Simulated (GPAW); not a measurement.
An input for GPAW 26.7.0 (BN (P6_3mc)):

```python
import json
import numpy as np
from gpaw.mpi import world
from gpaw.response.g0w0 import G0W0

gw = G0W0('full.gpw',
    filename='gw',
    kpts=[0, 4, 14],
    bands=(6, 10),
    ecut=80,
    nbands=37,
    integrate_gamma='WS',
    ppa=True)
gw.calculate()
res = {mode: {k: v for k, v in r.items() if k != 'sigma_eskwn'}
       for mode, r in gw.all_results.items()}

if world.rank == 0:
    with open('result.json', 'w') as f:
        json.dump(res, f, default=lambda x: x.tolist())
```

The database entry behind the starting cell has ideal inner coordinates that were not refined, so it need not match the best structure at ambient conditions.

```sh
mpirun -n 4 gpaw python run.py
```

The stored states that it reads are on a 6×6×4 mesh. Symmetry: P6_3mc, No. 186, hexagonal system. The conventional cell has a = 2.536 Å, b = 2.536 Å, c = 4.199 Å, α = 90.00°, β = 90.00°, γ = 120.00°. B has 4 N at 1.56 to 1.57 Å nearest. N has 4 B at 1.56 to 1.57 Å nearest. Farther neighbours and most contacts between anions are not listed.

**Question.** How long will it take on 4 MPI ranks of Arm Neoverse V2, shared host, and how much memory?

It took 17 s; on shared hardware allow 8.4 s to 34 s. Peak host memory was 1.1 GiB.

The screening grows as filled bands × empty bands × pairs of k points, times the square of the screening basis for the matrix.

[Paths, hosts, dates, memory and timing lines, banners, echoed tables and standing remarks are left out of the program output.]

[Logs are printed without paths, hosts, clocks, repeated set-up lines and the standing remarks that a program may print on its own settings, such as how far it seeks lower states.]

[Runs of the session that timed out or met a known fault of the program may be left out.]

[Hosts, paths, dates, database ids (printed as entryN), source tags and the programs' standing remarks are cut or masked in the printed files.]
